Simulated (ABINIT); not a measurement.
## K2Se: electron–phonon self-energy of the band edges in ABINIT

Wanted: Fan–Migdal and Debye–Waller terms at the band edges of K2Se, and their convergence with the wavevector mesh.

Main program and level: ABINIT 10.8.3; DFT LDA, scalar-relativistic, plane waves, PseudoDojo norm-conserving pseudopotentials.

## 1. The starting structure

Symmetry: Fm-3m, No. 225, cubic system. Conventional cell: a = 7.676 Å, b = 7.676 Å, c = 7.676 Å, α = 90.00°, β = 90.00°, γ = 90.00°. Nearest to K lie 4 Se at 3.32 Å. Nearest to Se lie 8 K at 3.32 Å. Farther neighbours and most contacts between anions are not listed.

## 2. Relaxing the structure

Band edges move by tens of meV for each per cent of volume, so cell and ions are relaxed before anything is read from the bands.

The input, relax.abi:

```
# relaxation
ionmov 2
optcell 2
ecutsm 0.5
dilatmx 1.08
ntime 40
tolmxf 2.0d-06
tolvrs 1.0d-14
prtwf 0
prtden 0
chksymtnons 0

# basis, mesh and filling
ecut 43.0
ngkpt 4 4 4
nshiftk 1
shiftk 0.0 0.0 0.0
istwfk *1
occopt 1
nband 17
nstep 100
diemac 9.0
prtebands 0
prtgsr 0

# cell and atoms
acell 10.2569641 10.2569641 10.2569641
rprim 
    -0.7071067812 0.0 0.7071067812
    0.0 0.7071067812 0.7071067812
    -0.7071067812 0.7071067812 0.0
ntypat 2
znucl 19 34
natom 3
typat 1 1 2
xred 
    0.75 0.75 0.75
    0.25 0.25 0.25
    0.0 0.0 0.0
pp_dirpath "./pseudo"
pseudos "K.upf, Se.upf"
```

Launch:

```bash
$ OMP_NUM_THREADS=1 mpirun -n 8 abinit relax.abi > relax.log
```

Numbers of over 12 decimals in the logs are rounded to 6 here.

The log of the run:

```text
- input  file    -> relax.abi
- output file    -> relax.abo
- root for input  files -> relaxi
- root for output files -> relaxo

 Symmetries : space group Fm -3 m (#225); Bravais cF (face-center cubic)
================================================================================
 Values of the parameters that define the memory need of the present run
     intxc =       0    ionmov =       2      iscf =       7    lmnmax =       6
[...]
0.04688    0.09375
           xangst     -5.5895620223E+00  5.5895620223E+00  5.5895620223E+00
[...]
xcart     -1.0562741386E+01  1.0562741386E+01  1.0562741386E+01
[...]
xred      7.5000000000E-01  7.5000000000E-01  7.5000000000E-01
                       2.5000000000E-01  2.5000000000E-01  2.5000000000E-01
                       8.2373423843E-32  2.1038664721E-31 -2.3852969303E-31
            znucl       19.00000   34.00000

================================================================================
[key lines of the parts left out:]
pressure_GPa:  -4.4887E-04
Total energy (etotal) [Ha]= -1.81148051055400E+02
```

Run time: 98 s. Hardware: 8 MPI ranks of Intel Xeon 6975P-C (Granite Rapids), shared host; peak memory 0.17 GiB.

The steps of the relaxation:

| step | energy less that of the first step (eV) | largest force (eV/Å) | volume (Å³) |
| --- | --- | --- | --- |
| 1 | 0.0000 | 0.0000 | 113.07 |
| 2 | -0.0047 | 0.0000 | 112.55 |
| 3 | -0.0475 | 0.0000 | 102.28 |
| 4 | -0.0484 | 0.0000 | 103.64 |
| 5 | -0.0484 | 0.0000 | 103.49 |

| conventional cell, symmetrised | before | after | change |
| --- | --- | --- | --- |
| a (Å) | 7.676 | 7.453 | -2.9 % |
| b (Å) | 7.676 | 7.453 | -2.9 % |
| c (Å) | 7.676 | 7.453 | -2.9 % |
| volume (Å³/atom) | 37.69 | 34.50 | -8.5 % |

The relaxed structure:

```xyz
3
Lattice="-3.7264 0.0000 3.7264 0.0000 3.7264 3.7264 -3.7264 3.7264 0.0000" Properties=species:S:1:pos:R:3 pbc="T T T"
K    -5.5896    5.5896    5.5896
K    -1.8632    1.8632    1.8632
Se    0.0000    0.0000    0.0000
```

This step gave:

| Quantity | Value |
| --- | --- |
| free energy | -4929.2896 eV |
| volume per atom | 34.50 Å³ |
| pressure | -4.49e-4 GPa |

The cell shrank by 8.5 % in volume.

## 3. Ground state

The ground state, with its potential written out for the Sternheimer part of the self-energy.

The input, gs.abi:

```
# ground state
tolvrs 1.0d-16
prtden 1
prtwf 1

# basis, mesh and filling
ecut 43.0
ngkpt 4 4 4
nshiftk 1
shiftk 0.0 0.0 0.0
istwfk *1
occopt 1
nband 17
nstep 100
diemac 9.0
prtebands 0
prtgsr 0

# cell and atoms
acell 9.958648083 9.958648083 9.958648083
rprim 
    -0.7071067812 0.0 0.7071067812
    0.0 0.7071067812 0.7071067812
    -0.7071067812 0.7071067812 0.0
ntypat 2
znucl 19 34
natom 3
typat 1 1 2
xred 
    0.75 0.75 0.75
    0.25 0.25 0.25
    0.0 0.0 0.0
pp_dirpath "./pseudo"
pseudos "K.upf, Se.upf"

prtpot 1
```

Launch:

```bash
$ OMP_NUM_THREADS=1 mpirun -n 8 abinit gs.abi > gs.log
```

The log of the run:

```text
- input  file    -> gs.abi
- output file    -> gs.abo
- root for input  files -> gsi
- root for output files -> gso

 Symmetries : space group Fm -3 m (#225); Bravais cF (face-center cubic)
================================================================================
 Values of the parameters that define the memory need of the present run
     intxc =       0    ionmov =       0      iscf =       7    lmnmax =       6
     lnmax =       6     mgfft =      60  mpssoang =       3    mqgrid =    3001
[...]
0.04688    0.09375
           xangst     -5.5895620227E+00  5.5895620227E+00  5.5895620227E+00
[...]
xcart     -1.0562741387E+01  1.0562741387E+01  1.0562741387E+01
[...]
xred      7.5000000000E-01  7.5000000000E-01  7.5000000000E-01
                       2.5000000000E-01  2.5000000000E-01  2.5000000000E-01
                       0.0000000000E+00  0.0000000000E+00  0.0000000000E+00
            znucl       19.00000   34.00000

================================================================================
[key lines of the parts left out:]
pressure_GPa:  -4.4349E-03
```

Run time: 18 s. Hardware: 8 MPI ranks; peak memory 0.13 GiB; 2.4 min of CPU time.

This step gave:

* pressure: -0.004435 GPa

The run ends at a pressure of 0.00 GPa.

## 4. Phonons and first-order potentials

Phonons and first-order potentials on the 4×4×4 mesh, with the field response for the long-range dipole terms.

The input, dfpt.abi:

```
ndtset 9

# common to the responses
getwfk_filepath "gso_WFK"
nqpt 1
kptopt 3
rfphon 1
rfatpol 1 3
rfdir 1 1 1
tolvrs 1.0d-08
prtpot 1
prtwf 0
prepgkk 0

# d/dk
qpt1 0.0 0.0 0.0
kptopt1 2
rfphon1 0
rfelfd1 2
iscf1 -3
tolvrs1 0.0
tolwfr1 1.0d-18
prtwf1 1
prtpot1 0

# zone centre: displacements and field
qpt2 0.0 0.0 0.0
kptopt2 2
rfelfd2 3
getddk2 1

# the other wavevectors
qpt3 0.25 0.0 0.0
qpt4 0.5 0.0 0.0
qpt5 0.25 0.25 0.0
qpt6 0.5 0.25 0.0
qpt7 -0.25 0.25 0.0
qpt8 0.5 0.5 0.0
qpt9 -0.25 0.5 0.25
getwfq_filepath3 "gso_WFK"
getwfq_filepath4 "gso_WFK"
getwfq_filepath5 "gso_WFK"
getwfq_filepath6 "gso_WFK"
getwfq_filepath7 "gso_WFK"
getwfq_filepath8 "gso_WFK"
getwfq_filepath9 "gso_WFK"

# basis, mesh and filling
ecut 43.0
ngkpt 4 4 4
nshiftk 1
shiftk 0.0 0.0 0.0
istwfk *1
occopt 1
nband 17
nstep 100
diemac 9.0
prtebands 0
prtgsr 0

# cell and atoms
acell 9.958648083 9.958648083 9.958648083
rprim 
    -0.7071067812 0.0 0.7071067812
    0.0 0.7071067812 0.7071067812
    -0.7071067812 0.7071067812 0.0
ntypat 2
znucl 19 34
natom 3
typat 1 1 2
xred 
    0.75 0.75 0.75
    0.25 0.25 0.25
    0.0 0.0 0.0
pp_dirpath "./pseudo"
pseudos "K.upf, Se.upf"
```

Launch:

```bash
$ OMP_NUM_THREADS=1 mpirun -n 8 abinit dfpt.abi > dfpt.log
```

The log of the run:

```text
- input  file    -> dfpt.abi
- output file    -> dfpt.abo
- root for input  files -> dfpti
- root for output files -> dfpto

 DATASET    1 : space group Fm -3 m (#225); Bravais cF (face-center cubic)
================================================================================
 Values of the parameters that define the memory need for DATASET  1 (RF).
     intxc =       0      iscf =      -3    lmnmax =       6     lnmax =       6
     mgfft =      60  mpssoang =       3    mqgrid =    3001     natom =       3
[...]
[...]
                       outvars : Printing only first  50 k-points.
           xangst     -5.5895620227E+00  5.5895620227E+00  5.5895620227E+00
[...]
xcart     -1.0562741387E+01  1.0562741387E+01  1.0562741387E+01
[...]
xred      7.5000000000E-01  7.5000000000E-01  7.5000000000E-01
                       2.5000000000E-01  2.5000000000E-01  2.5000000000E-01
                       0.0000000000E+00  0.0000000000E+00  0.0000000000E+00
            znucl       19.00000   34.00000

================================================================================
```

It took 38 min on 8 MPI ranks; peak memory 0.24 GiB.

ε∞:

```
3.51 0.00 0.00
0.00 3.51 0.00
0.00 0.00 3.51
```

The ε∞ is isotropic, 3.51.

## 5. Bands for the sum

The sum over wavevectors needs wavefunctions at k + q, with a few empty bands.

The input, nscf4_27.abi:

```
# bands on the mesh of the sum
iscf -2
getden_filepath "gso_DEN"
tolwfr 1.0d-16
nbdbuf 4
prtwf 1

# basis, mesh and filling
ecut 43.0
ngkpt 4 4 4
nshiftk 1
shiftk 0.0 0.0 0.0
istwfk *1
occopt 1
nband 31
nstep 100
diemac 9.0
prtebands 0
prtgsr 0

# cell and atoms
acell 9.958648083 9.958648083 9.958648083
rprim 
    -0.7071067812 0.0 0.7071067812
    0.0 0.7071067812 0.7071067812
    -0.7071067812 0.7071067812 0.0
ntypat 2
znucl 19 34
natom 3
typat 1 1 2
xred 
    0.75 0.75 0.75
    0.25 0.25 0.25
    0.0 0.0 0.0
pp_dirpath "./pseudo"
pseudos "K.upf, Se.upf"
```

Launch:

```bash
$ OMP_NUM_THREADS=1 mpirun -n 8 abinit nscf4_27.abi > nscf4_27.log
```

The log of the run:

```text
- input  file    -> nscf4_27.abi
- output file    -> nscf4_27.abo
- root for input  files -> nscf4_27i
- root for output files -> nscf4_27o

 Symmetries : space group Fm -3 m (#225); Bravais cF (face-center cubic)
================================================================================
 Values of the parameters that define the memory need of the present run
     intxc =       0    ionmov =       0      iscf =      -2    lmnmax =       6
     lnmax =       6     mgfft =      60  mpssoang =       3    mqgrid =    3001
[...]
wtk        0.01563    0.12500    0.06250    0.09375    0.37500    0.18750
                         0.04688    0.09375
           xangst     -5.5895620227E+00  5.5895620227E+00  5.5895620227E+00
[...]
xcart     -1.0562741387E+01  1.0562741387E+01  1.0562741387E+01
[...]
xred      7.5000000000E-01  7.5000000000E-01  7.5000000000E-01
                       2.5000000000E-01  2.5000000000E-01  2.5000000000E-01
                       0.0000000000E+00  0.0000000000E+00  0.0000000000E+00
            znucl       19.00000   34.00000

================================================================================
```

Wall time 23 s (8 MPI ranks); peak memory 0.1 GiB.

Numbers from this step:

```yaml
gap_on_the_mesh_of_this_run: 2.074 eV
```

## 6. The electron–phonon self-energy, k-mesh 4×4×4, fine mesh 4×4×4

The Fan–Migdal and Debye–Waller terms at the band edges. High empty bands enter by the Sternheimer equation, and the divergence of polar coupling at the zone centre is integrated analytically.

The input, eph_q4.abi:

```
# electron-phonon self-energy
optdriver 7
eph_task 4
getddb_filepath "merged_DDB"
getdvdb_filepath "merged_DVDB"
getwfk_filepath "nscf4_27o_WFK"
getpot_filepath "gso_POT"
ddb_ngqpt 4 4 4
eph_ngqpt_fine 4 4 4
eph_stern 1
eph_intmeth 1
zcut 0.01 eV
tmesh 0.0 100.0 9
gw_qprange 0
symsigma 1
eph_frohl_ntheta 12
nfreqsp 241
freqspmax 2.4 eV
prtphdos 0
mixprec 1
boxcutmin 1.1
tolwfr 1.0d-14

# basis, mesh and filling
ecut 43.0
ngkpt 4 4 4
nshiftk 1
shiftk 0.0 0.0 0.0
istwfk *1
occopt 1
nband 27
nstep 100
diemac 9.0
prtebands 0
prtgsr 0

# cell and atoms
acell 9.958648083 9.958648083 9.958648083
rprim 
    -0.7071067812 0.0 0.7071067812
    0.0 0.7071067812 0.7071067812
    -0.7071067812 0.7071067812 0.0
ntypat 2
znucl 19 34
natom 3
typat 1 1 2
xred 
    0.75 0.75 0.75
    0.25 0.25 0.25
    0.0 0.0 0.0
pp_dirpath "./pseudo"
pseudos "K.upf, Se.upf"
```

The input, mrgddb.in:

```
merged_DDB
merged
8
dfpto_DS2_DDB
dfpto_DS3_DDB
dfpto_DS4_DDB
dfpto_DS5_DDB
dfpto_DS6_DDB
dfpto_DS7_DDB
dfpto_DS8_DDB
dfpto_DS9_DDB
```

The input, mrgdv.in:

```
merged_DVDB
merged
28
dfpto_DS2_POT1
dfpto_DS2_POT7
dfpto_DS3_POT1
dfpto_DS3_POT2
dfpto_DS3_POT7
dfpto_DS3_POT8
dfpto_DS4_POT1
dfpto_DS4_POT2
dfpto_DS4_POT7
dfpto_DS4_POT8
dfpto_DS5_POT1
dfpto_DS5_POT7
dfpto_DS6_POT1
dfpto_DS6_POT2
dfpto_DS6_POT3
dfpto_DS6_POT7
dfpto_DS6_POT8
dfpto_DS6_POT9
dfpto_DS7_POT1
dfpto_DS7_POT3
dfpto_DS7_POT7
dfpto_DS7_POT9
dfpto_DS8_POT1
dfpto_DS8_POT7
dfpto_DS9_POT1
dfpto_DS9_POT2
dfpto_DS9_POT7
dfpto_DS9_POT8
```

Launch:

```bash
$ OMP_NUM_THREADS=1 mpirun -n 8 abinit eph_q4.abi > eph_q4.log
```

The log of the run:

```text
- input  file    -> eph_q4.abi
- output file    -> eph_q4.abo
- root for input  files -> eph_q4i
- root for output files -> eph_q4o

 Symmetries : space group Fm -3 m (#225); Bravais cF (face-center cubic)
================================================================================
 Values of the parameters that define the memory need of the present run
     intxc =       0    ionmov =       0      iscf =       7    lmnmax =       6
     lnmax =       6     mgfft =      36  mpssoang =       3    mqgrid =    3001
[...]
tmesh      0.00000000E+00  1.00000000E+02  9.00000000E+00
            typat      1  1  2
           xangst     -5.5895620227E+00  5.5895620227E+00  5.5895620227E+00
[...]
xcart     -1.0562741387E+01  1.0562741387E+01  1.0562741387E+01
[...]
xred      7.5000000000E-01  7.5000000000E-01  7.5000000000E-01
                       2.5000000000E-01  2.5000000000E-01  2.5000000000E-01
                       0.0000000000E+00  0.0000000000E+00  0.0000000000E+00
             zcut      3.67493222E-04 Hartree
            znucl       19.00000   34.00000

================================================================================
```

Wall time 17 s (8 MPI ranks); peak memory 0.15 GiB; 2.2 min of CPU time.

Bands 1 to 17 are filled; E_QP and Z are left blank where the level sits near a pole and the linearised equation fails. Self energy, by row:

| T (K) | k1 | k2 | k3 | band | E_KS (eV) | E_QP (eV) | E_QP - E_KS (eV) | Re Sigma(E_KS) (eV) | Im Sigma(E_KS) (eV) | Z | Fan-Migdal (eV) | Debye-Waller (eV) |
| --- | --- | --- | --- | --- | --- | --- | --- | --- | --- | --- | --- | --- |
| 0 | 0.5 | 0.5 | 0 | 16 | 1.571 | 1.667 | 0.096 | 0.157 | -0.007 | 0.613 | -0.118 | 0.275 |
| 0 | 0.5 | 0.5 | 0 | 17 | 1.571 | 1.667 | 0.096 | 0.157 | -0.007 | 0.613 | -0.118 | 0.275 |
| 0 | 0.5 | 0.5 | 0 | 18 | 4.751 | 4.643 | -0.107 | -0.137 | -0.004 | 0.785 | -0.503 | 0.367 |
| 300 | 0.5 | 0.5 | 0 | 16 | 1.571 | - | - | 0.286 | -0.065 | - | -1.239 | 1.524 |
| 300 | 0.5 | 0.5 | 0 | 17 | 1.571 | - | - | 0.286 | -0.065 | - | -1.239 | 1.524 |
| 300 | 0.5 | 0.5 | 0 | 18 | 4.751 | - | - | -0.189 | -0.013 | - | -2.097 | 1.908 |
| 600 | 0.5 | 0.5 | 0 | 16 | 1.571 | - | - | 0.467 | -0.148 | - | -2.552 | 3.019 |
| 600 | 0.5 | 0.5 | 0 | 17 | 1.571 | - | - | 0.467 | -0.148 | - | -2.552 | 3.019 |
| 600 | 0.5 | 0.5 | 0 | 18 | 4.751 | - | - | -0.264 | -0.026 | - | -4.036 | 3.773 |
| 0 | 0 | 0 | 0 | 15 | 1.344 | - | - | 0.091 | -0.073 | - | -0.11 | 0.2 |
| 0 | 0 | 0 | 0 | 16 | 1.344 | - | - | 0.091 | -0.073 | - | -0.11 | 0.2 |
| 0 | 0 | 0 | 0 | 17 | 1.344 | - | - | 0.091 | -0.073 | - | -0.11 | 0.2 |
| 0 | 0 | 0 | 0 | 18 | 3.645 | 3.525 | -0.12 | -0.121 | 0 | 0.991 | -0.355 | 0.235 |
| 300 | 0 | 0 | 0 | 15 | 1.344 | - | - | 0.036 | -0.171 | - | -1.116 | 1.152 |
| 300 | 0 | 0 | 0 | 16 | 1.344 | - | - | 0.036 | -0.171 | - | -1.116 | 1.152 |
| 300 | 0 | 0 | 0 | 17 | 1.344 | - | - | 0.036 | -0.171 | - | -1.116 | 1.152 |
| 300 | 0 | 0 | 0 | 18 | 3.645 | 3.498 | -0.147 | -0.152 | 0 | 0.962 | -1.387 | 1.235 |
| 600 | 0 | 0 | 0 | 15 | 1.344 | - | - | -0.043 | -0.306 | - | -2.325 | 2.282 |
| 600 | 0 | 0 | 0 | 16 | 1.344 | - | - | -0.043 | -0.306 | - | -2.325 | 2.282 |
| 600 | 0 | 0 | 0 | 17 | 1.344 | - | - | -0.043 | -0.306 | - | -2.325 | 2.282 |
| 600 | 0 | 0 | 0 | 18 | 3.645 | 3.465 | -0.18 | -0.194 | -0.001 | 0.927 | -2.636 | 2.442 |

Non-adiabatic Allen-Heine-Cardona theory, fixed cell. Shift of the fundamental gap, on the mass shell against temperature:

| temperature (K) | shift of the fundamental gap, on the mass shell (meV) |
| --- | --- |
| 0 | -278 |
| 100 | -302 |
| 200 | -367 |
| 300 | -438 |
| 400 | -511 |
| 500 | -586 |
| 600 | -661 |
| 700 | -736 |
| 800 | -811 |

## 7. Self-energy, k-mesh 8×8×8, fine mesh 8×8×8

A denser mesh for the sum, with the potentials interpolated from the coarse one.

eph_q8.abi, as its differences from eph_q4.abi of step 6:

```diff
@@ -5,6 +5,6 @@
 getdvdb_filepath "merged_DVDB"
-getwfk_filepath "nscf4_27o_WFK"
+getwfk_filepath "nscf8_27o_WFK"
 getpot_filepath "gso_POT"
 ddb_ngqpt 4 4 4
-eph_ngqpt_fine 4 4 4
+eph_ngqpt_fine 8 8 8
 eph_stern 1
@@ -25,3 +25,3 @@
 ecut 43.0
-ngkpt 4 4 4
+ngkpt 8 8 8
 nshiftk 1
```

Launch:

```bash
$ OMP_NUM_THREADS=1 mpirun -n 8 abinit eph_q8.abi > eph_q8.log
```

The log of the run:

```text
- input  file    -> eph_q8.abi
- output file    -> eph_q8.abo
- root for input  files -> eph_q8i
- root for output files -> eph_q8o

 Symmetries : space group Fm -3 m (#225); Bravais cF (face-center cubic)
================================================================================
 Values of the parameters that define the memory need of the present run
     intxc =       0    ionmov =       0      iscf =       7    lmnmax =       6
     lnmax =       6     mgfft =      36  mpssoang =       3    mqgrid =    3001
[...]
tmesh      0.00000000E+00  1.00000000E+02  9.00000000E+00
            typat      1  1  2
           xangst     -5.5895620227E+00  5.5895620227E+00  5.5895620227E+00
[...]
xcart     -1.0562741387E+01  1.0562741387E+01  1.0562741387E+01
[...]
xred      7.5000000000E-01  7.5000000000E-01  7.5000000000E-01
                       2.5000000000E-01  2.5000000000E-01  2.5000000000E-01
                       0.0000000000E+00  0.0000000000E+00  0.0000000000E+00
             zcut      3.67493222E-04 Hartree
            znucl       19.00000   34.00000

================================================================================
```

The job ended after 62 s (8 MPI ranks; peak memory 0.34 GiB; 8.3 min of CPU time).

Bands 1 to 17 are filled; E_QP and Z are left blank where the level sits near a pole and the linearised equation fails. Self energy, by row:

| T (K) | k1 | k2 | k3 | band | E_KS (eV) | E_QP (eV) | E_QP - E_KS (eV) | Re Sigma(E_KS) (eV) | Im Sigma(E_KS) (eV) | Z | Fan-Migdal (eV) | Debye-Waller (eV) |
| --- | --- | --- | --- | --- | --- | --- | --- | --- | --- | --- | --- | --- |
| 0 | 0.5 | 0.5 | 0 | 16 | 1.571 | - | - | 0.128 | -0.014 | - | -0.154 | 0.282 |
| 0 | 0.5 | 0.5 | 0 | 17 | 1.571 | - | - | 0.128 | -0.014 | - | -0.154 | 0.282 |
| 0 | 0.5 | 0.5 | 0 | 18 | 4.751 | 4.684 | -0.067 | -0.089 | -0.004 | 0.745 | -0.464 | 0.375 |
| 300 | 0.5 | 0.5 | 0 | 16 | 1.571 | - | - | 0.257 | -0.113 | - | -1.433 | 1.691 |
| 300 | 0.5 | 0.5 | 0 | 17 | 1.571 | - | - | 0.257 | -0.113 | - | -1.433 | 1.691 |
| 300 | 0.5 | 0.5 | 0 | 18 | 4.751 | - | - | -0.167 | -0.038 | - | -2.268 | 2.101 |
| 600 | 0.5 | 0.5 | 0 | 16 | 1.571 | - | - | 0.438 | -0.257 | - | -2.913 | 3.351 |
| 600 | 0.5 | 0.5 | 0 | 17 | 1.571 | - | - | 0.438 | -0.257 | - | -2.913 | 3.351 |
| 600 | 0.5 | 0.5 | 0 | 18 | 4.751 | - | - | -0.277 | -0.085 | - | -4.437 | 4.159 |
| 0 | 0 | 0 | 0 | 15 | 1.344 | - | - | -0.013 | -0.108 | - | -0.219 | 0.206 |
| 0 | 0 | 0 | 0 | 16 | 1.344 | - | - | -0.013 | -0.108 | - | -0.219 | 0.206 |
| 0 | 0 | 0 | 0 | 17 | 1.344 | - | - | -0.013 | -0.108 | - | -0.219 | 0.206 |
| 0 | 0 | 0 | 0 | 18 | 3.645 | 3.576 | -0.068 | -0.069 | 0 | 0.983 | -0.31 | 0.24 |
| 300 | 0 | 0 | 0 | 15 | 1.344 | - | - | -0.125 | -0.226 | - | -1.407 | 1.282 |
| 300 | 0 | 0 | 0 | 16 | 1.344 | - | - | -0.125 | -0.226 | - | -1.407 | 1.282 |
| 300 | 0 | 0 | 0 | 17 | 1.344 | - | - | -0.125 | -0.226 | - | -1.407 | 1.282 |
| 300 | 0 | 0 | 0 | 18 | 3.645 | 3.544 | -0.101 | -0.108 | -0.001 | 0.938 | -1.469 | 1.361 |
| 600 | 0 | 0 | 0 | 15 | 1.344 | - | - | -0.288 | -0.396 | - | -2.83 | 2.542 |
| 600 | 0 | 0 | 0 | 16 | 1.344 | - | - | -0.288 | -0.396 | - | -2.83 | 2.542 |
| 600 | 0 | 0 | 0 | 17 | 1.344 | - | - | -0.288 | -0.396 | - | -2.83 | 2.542 |
| 600 | 0 | 0 | 0 | 18 | 3.645 | 3.504 | -0.14 | -0.158 | -0.001 | 0.885 | -2.854 | 2.695 |

Non-adiabatic Allen-Heine-Cardona theory, fixed cell. Shift of the fundamental gap, on the mass shell against temperature:

| temperature (K) | shift of the fundamental gap, on the mass shell (meV) |
| --- | --- |
| 0 | -197 |
| 100 | -224 |
| 200 | -290 |
| 300 | -365 |
| 400 | -441 |
| 500 | -518 |
| 600 | -596 |
| 700 | -674 |
| 800 | -753 |

On the mass shell the zero-point shift moves by +81 meV from the mesh before.

(Continued in part 2 of 3.)

[Launcher and loader lines and one remark on files are left out of these logs.]

[Logs are printed without paths, hosts, clocks, repeated set-up lines and the standing remarks that a program may print on its own settings, such as how far it seeks lower states.]

[Hosts, paths, dates, database ids (printed as entryN), source tags and the programs' standing remarks are cut or masked in the printed files.]
